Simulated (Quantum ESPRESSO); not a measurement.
# BP (F-43m): modes at Γ and the response to a field

Which modes does BP (F-43m) have at the zone centre?

Calculated with Quantum ESPRESSO 7.5; DFT LDA, scalar-relativistic, plane waves, PseudoDojo norm-conserving pseudopotentials.

**Measured values to reproduce.**

For BP, zinc blende (metal-flux-grown single crystal, 100 K), “Thermal expansion coefficients of high thermal conducting BAs and BP materials” (2019, arxiv:1906.04101) gives, by single-crystal XRD (Mo K-alpha): lattice constant a (cubic a at 100 K) 4.5383 ± 0.0008 Å.

“Boron phosphide under pressure: in situ study by Raman scattering and X-ray diffraction” (2015, arxiv:1505.05714) reports for BP, zinc blende, by Raman scattering, 514.5 nm, backscattering (synthetic BP; powder or crystal not specified, 300 K): Raman mode (TO at Gamma (T2), ambient spectrum) 794 cm⁻¹ [very weak band; the pressure fit in the same paper quotes about 797 cm-1].

## Step 1: Set-up

The structure is cubic, space group F-43m (No. 216). Conventional cell: a = 4.538 Å, b = 4.538 Å, c = 4.538 Å, α = 90.00°, β = 90.00°, γ = 90.00°. Nearest to B lie 4 P at 1.97 Å. Nearest to P lie 4 B at 1.97 Å. Farther neighbours are not listed.

## Step 2: A first look

A cheap run with smearing and empty bands tells whether the crystal has a gap, which decides between fixed occupations and smearing later on.

probe.in reads:

```
 &control
    calculation='scf',
    prefix='x',
    outdir='./tmp',
    pseudo_dir='./pseudo',
    tprnfor=.true.,
    tstress=.true.,
    verbosity='high',
 /
 &system
    ibrav=0,
    nat=2,
    ntyp=2,
    ecutwfc=84.0,
    occupations='smearing',
    smearing='gaussian',
    degauss=0.01,
 /
 &electrons
    conv_thr=1.0d-07,
    mixing_beta=0.7,
    electron_maxstep=100,
 /
ATOMIC_SPECIES
 B      10.8100  B.upf
 P      30.9738  P.upf
CELL_PARAMETERS angstrom
    -2.269000000    0.000000000    2.269000000
     0.000000000    2.269000000    2.269000000
    -2.269000000    2.269000000    0.000000000
ATOMIC_POSITIONS crystal
 B      0.000000000   0.000000000   0.000000000
 P      0.250000000   0.250000000   0.250000000
K_POINTS automatic
 6 6 6 0 0 0
```

Started as:

```
$ OMP_NUM_THREADS=1 mpirun -n 4 pw.x -nk 4 -in probe.in > probe.out
```

The log of the run:

```text
[banners, grids, parts of the stress and lines that vanish by symmetry left out]
Program PWSCF v.7.5
     Message from routine setup:
     using ibrav=0 with symmetry is DISCOURAGED, use correct ibrav instead
[...]
kinetic-energy cutoff     =      84.0000  Ry
     charge density cutoff     =     336.0000  Ry
     scf convergence threshold =      1.0E-07
[...]
Exchange-correlation= SLA  PW   NOGX NOGC
                           (   1   4   0   0   0   0   0)
[...]
24 Sym. Ops. (no inversion) found
[...]
(     0          1          0      )
                  (     0          0          1      )
[...]
(  0.0000000  1.0000000  0.0000000 )
                  ( -0.0000000 -0.0000000  1.0000000 )
[...]
(     1          0         -1      )
                  (     0          0         -1      )
[...]
(  0.0000000  1.0000000  0.0000000 )
[...]
(    -1          0          1      )
                  (    -1          0          0      )
[...]
( -0.0000000 -0.0000000  1.0000000 )
                  (  0.0000000 -1.0000000 -0.0000000 )
[...]
number of k points=    16  Gaussian smearing, width (Ry)=  0.0100
[...]
End of self-consistent calculation
[...]
the Fermi energy is     9.6463 ev
!    total energy              =     -19.88983981 Ry
[...]
convergence has been achieved in   6 iterations
[...]
atom    1 type  1   force =     0.00000000   -0.00000000    0.00000000
     atom    2 type  2   force =    -0.00000000    0.00000000   -0.00000000
[...]
Total force =     0.000000     Total SCF correction =     0.000000
[...]
total   stress  (Ry/bohr**3)                   (kbar)     P=      -54.31
[...]
XML data file, charge density, pseudopotentials, collected wavefunctions

   JOB DONE.
```

The job ended after 2.5 s (4 MPI ranks of Arm Neoverse N1, shared host; 9.7 s of CPU time).

Numbers from this step:

```
volume per atom   : 11.68 Å³
pressure          : -5.431 GPa
gap on the k-mesh : 1.315 eV
```

A gap of 1.3 eV opens on this mesh, so the crystal is taken as an insulator; the start stands at -5.4 GPa.

## Step 3: Relaxation

The relaxation runs at a cutoff a fifth above that of the response, since stress converges more slowly with the basis than frequencies do. Forces and stress are brought to rest with tight thresholds.

relax.in reads:

```
 &control
    calculation='vc-relax',
    prefix='x',
    outdir='./tmp',
    pseudo_dir='./pseudo',
    tprnfor=.true.,
    tstress=.true.,
    forc_conv_thr=2.0d-05,
    etot_conv_thr=1.0d-07,
    nstep=40,
 /
 &system
    ibrav=0,
    nat=2,
    ntyp=2,
    ecutwfc=101,
    occupations='fixed',
    nbnd=6,
 /
 &electrons
    conv_thr=1.0d-11,
    mixing_beta=0.7,
    electron_maxstep=100,
 /
 &ions
 /
 &cell
    press_conv_thr=0.2,
 /
ATOMIC_SPECIES
 B      10.8100  B.upf
 P      30.9738  P.upf
CELL_PARAMETERS angstrom
    -2.269000000    0.000000000    2.269000000
     0.000000000    2.269000000    2.269000000
    -2.269000000    2.269000000    0.000000000
ATOMIC_POSITIONS crystal
 B      0.000000000   0.000000000   0.000000000
 P      0.250000000   0.250000000   0.250000000
K_POINTS automatic
 10 10 10 0 0 0
```

Started as:

```
$ OMP_NUM_THREADS=1 mpirun -n 4 pw.x -nk 4 -in relax.in > relax.out
```

The log of the run:

```text
[banners, grids, parts of the stress and lines that vanish by symmetry left out]
[banner, memory and clock lines left out]
Program PWSCF v.7.5

[...]
kinetic-energy cutoff     =     101.0000  Ry
     charge density cutoff     =     404.0000  Ry
     scf convergence threshold =      1.0E-11
[...]
energy convergence thresh.=      1.0E-07
     force convergence thresh. =      2.0E-05
     press convergence thresh. =      2.0E-01
     Exchange-correlation= SLA  PW   NOGX NOGC
                           (   1   4   0   0   0   0   0)
[...]
24 Sym. Ops. (no inversion) found
[...]
number of k points=    47
[...]
End of self-consistent calculation
[...]
highest occupied, lowest unoccupied level (ev):     9.0220   10.2231
!    total energy              =     -19.89112472 Ry
[...]
convergence has been achieved in  10 iterations
[...]
atom    1 type  1   force =    -0.00000000    0.00000000   -0.00000000
     atom    2 type  2   force =     0.00000000   -0.00000000    0.00000000
     Total force =     0.000000     Total SCF correction =     0.000000
[...]
total   stress  (Ry/bohr**3)                   (kbar)     P=      -55.50
[...]
number of bfgs steps    =   0
[...]
CELL_PARAMETERS (angstrom)
[...]
ATOMIC_POSITIONS (crystal)
B               -0.0000000000       -0.0000000000        0.0000000000
P                0.2500000000        0.2500000000        0.2500000000
[...]
New effective cutoffs (rho, wfc):  409.23  102.91
[...]
End of self-consistent calculation
[...]
highest occupied, lowest unoccupied level (ev):     9.4088   10.5781
!    total energy              =     -19.89211472 Ry
[...]
convergence has been achieved in   7 iterations
[...]
atom    1 type  1   force =    -0.00000000   -0.00000000    0.00000000
     atom    2 type  2   force =     0.00000000    0.00000000   -0.00000000
     Total force =     0.000000     Total SCF correction =     0.000000
[...]
total   stress  (Ry/bohr**3)                   (kbar)     P=       -9.35
[...]
number of bfgs steps    =   1
[...]
CELL_PARAMETERS (angstrom)
[...]
ATOMIC_POSITIONS (crystal)
B                0.0000000000       -0.0000000000        0.0000000000
P                0.2500000000        0.2500000000        0.2500000000
[...]
New effective cutoffs (rho, wfc):  410.78  103.30
[...]
End of self-consistent calculation
[...]
highest occupied, lowest unoccupied level (ev):     9.4868   10.6497
!    total energy              =     -19.89214105 Ry
[...]
convergence has been achieved in   9 iterations
[...]
atom    1 type  1   force =     0.00000000    0.00000000   -0.00000000
     atom    2 type  2   force =    -0.00000000   -0.00000000    0.00000000
     Total force =     0.000000     Total SCF correction =     0.000000
[...]
total   stress  (Ry/bohr**3)                   (kbar)     P=        0.45
[...]
number of bfgs steps    =   2
[...]
CELL_PARAMETERS (angstrom)
[...]
ATOMIC_POSITIONS (crystal)
B               -0.0000000000       -0.0000000000        0.0000000000
P                0.2500000000        0.2500000000        0.2500000000
[...]
New effective cutoffs (rho, wfc):  410.71  103.29
[...]
End of self-consistent calculation
[...]
highest occupied, lowest unoccupied level (ev):     9.4832   10.6464
!    total energy              =     -19.89214111 Ry
[...]
convergence has been achieved in   6 iterations
[...]
atom    1 type  1   force =     0.00000000    0.00000000    0.00000000
     atom    2 type  2   force =    -0.00000000    0.00000000   -0.00000000
     Total force =     0.000000     Total SCF correction =     0.000000
[...]
total   stress  (Ry/bohr**3)                   (kbar)     P=       -0.00
[...]
bfgs converged in   4 scf cycles and   3 bfgs steps
[...]
End of BFGS Geometry Optimization
     Final enthalpy           =     -19.8921411072 Ry
     File ./tmp/x.bfgs deleted, as requested
[...]
CELL_PARAMETERS (angstrom)
[...]
ATOMIC_POSITIONS (crystal)
B               -0.0000000000       -0.0000000000        0.0000000000
P                0.2500000000        0.2500000000        0.2500000000
[...]
Final scf calculation at the relaxed structure.
[...]
kinetic-energy cutoff     =     101.0000  Ry
     charge density cutoff     =     404.0000  Ry
     scf convergence threshold =      1.0E-13
[...]
press convergence thresh. =      2.0E-01
     Exchange-correlation= SLA  PW   NOGX NOGC
                           (   1   4   0   0   0   0   0)
[...]
24 Sym. Ops. (no inversion) found
[...]
number of k points=    47
[...]
c_bands:  1 eigenvalues not converged
     c_bands:  1 eigenvalues not converged
     c_bands:  1 eigenvalues not converged
     c_bands:  1 eigenvalues not converged
     c_bands:  1 eigenvalues not converged
[...]
End of self-consistent calculation
[...]
highest occupied, lowest unoccupied level (ev):     9.4832   10.6464
!    total energy              =     -19.89213972 Ry
[...]
convergence has been achieved in  10 iterations
[...]
atom    1 type  1   force =     0.00000000    0.00000000   -0.00000000
     atom    2 type  2   force =     0.00000000   -0.00000000   -0.00000000
     Total force =     0.000000     Total SCF correction =     0.000000
[...]
total   stress  (Ry/bohr**3)                   (kbar)     P=       -0.01
[...]
XML data file, charge density, pseudopotentials, collected wavefunctions
```

The job ended after 30 s (4 MPI ranks).

Relaxation path:

```csv
step,energy less that of the first step (eV),largest force (eV/Å),pressure (GPa),volume (Å³)
1,0.0000,0.0000,-5.55,23.36
2,-0.0135,0.0000,-0.93,22.71
3,-0.0138,0.0000,0.04,22.58
4,-0.0138,0.0000,0.00,22.59
5,-0.0138,0.0000,0.00,22.59
```

```csv
"conventional cell, symmetrised",before,after,change
a (Å),4.538,4.487,-1.1 %
b (Å),4.538,4.487,-1.1 %
c (Å),4.538,4.487,-1.1 %
volume (Å³/atom),11.68,11.29,-3.3 %
```

The relaxed structure:

```
CELL_PARAMETERS angstrom
-2.24355 0.00000 2.24355
0.00000 2.24355 2.24355
-2.24355 2.24355 0.00000
ATOMIC_POSITIONS crystal
B 0.00000 0.00000 0.00000
P 0.25000 0.25000 0.25000
```

The last row of the table of steps is pw.x's closing run on a basis chosen anew for the final cell, so its energy can jump.

Read from the output:

| Item | Value |
| --- | --- |
| volume per atom | 11.29 Å³ |
| pressure | -0.001 GPa |
| gap on the k-mesh | 1.163 eV |

The volume changes by -3.3 % from the cell with which this run began.

## Step 4: Self-consistent run for the response

Perturbation theory inherits every error of the wavefunctions, so the threshold is set near the limit of the arithmetic. With a gap, occupations are fixed, which also allows the response to an electric field.

scf.in reads:

```
 &control
    calculation='scf',
    prefix='x',
    outdir='./tmp',
    pseudo_dir='./pseudo',
    tprnfor=.true.,
    tstress=.true.,
 /
 &system
    ibrav=0,
    nat=2,
    ntyp=2,
    ecutwfc=84.0,
    occupations='fixed',
    nbnd=6,
 /
 &electrons
    conv_thr=1.0d-12,
    mixing_beta=0.7,
    electron_maxstep=100,
 /
ATOMIC_SPECIES
 B      10.8100  B.upf
 P      30.9738  P.upf
CELL_PARAMETERS angstrom
    -2.243553682    0.000000000    2.243553682
     0.000000000    2.243553682    2.243553682
    -2.243553682    2.243553682    0.000000000
ATOMIC_POSITIONS crystal
 B      0.000000000   0.000000000   0.000000000
 P      0.250000000   0.250000000   0.250000000
K_POINTS automatic
 12 12 12 0 0 0
```

Started as:

```
$ OMP_NUM_THREADS=1 mpirun -n 4 pw.x -nk 4 -in scf.in > scf.out
```

The log of the run:

```text
[banners, grids, parts of the stress and lines that vanish by symmetry left out]
[banner, memory and clock lines left out]
Program PWSCF v.7.5

[...]
kinetic-energy cutoff     =      84.0000  Ry
     charge density cutoff     =     336.0000  Ry
     scf convergence threshold =      1.0E-12
[...]
Exchange-correlation= SLA  PW   NOGX NOGC
                           (   1   4   0   0   0   0   0)
[...]
24 Sym. Ops. (no inversion) found
[...]
number of k points=    72
[...]
c_bands:  1 eigenvalues not converged
[...]
End of self-consistent calculation
[...]
highest occupied, lowest unoccupied level (ev):     9.4831   10.6405
!    total energy              =     -19.89214088 Ry
[...]
convergence has been achieved in  10 iterations
[...]
atom    1 type  1   force =    -0.00000000   -0.00000000    0.00000000
     atom    2 type  2   force =     0.00000000    0.00000000   -0.00000000
     Total force =     0.000000     Total SCF correction =     0.000000
[...]
total   stress  (Ry/bohr**3)                   (kbar)     P=       -0.10
[...]
XML data file, charge density, pseudopotentials, collected wavefunctions
```

Wall time 8.9 s (4 MPI ranks); 35 s of CPU time.

Numbers from this step:

- pressure: -0.01 GPa
- gap on the k-mesh: 1.157 eV

The cell stands at -0.01 GPa, close enough for phonons.

[end of part 1 of 2]

[Host names and launcher messages were left out of these logs when they were recorded.]

[Logs are printed without paths, hosts, clocks, repeated set-up lines and the standing remarks that a program may print on its own settings, such as how far it seeks lower states.]

[Hosts, paths, dates, database ids (printed as entryN), source tags and the programs' standing remarks are cut or masked in the printed files.]
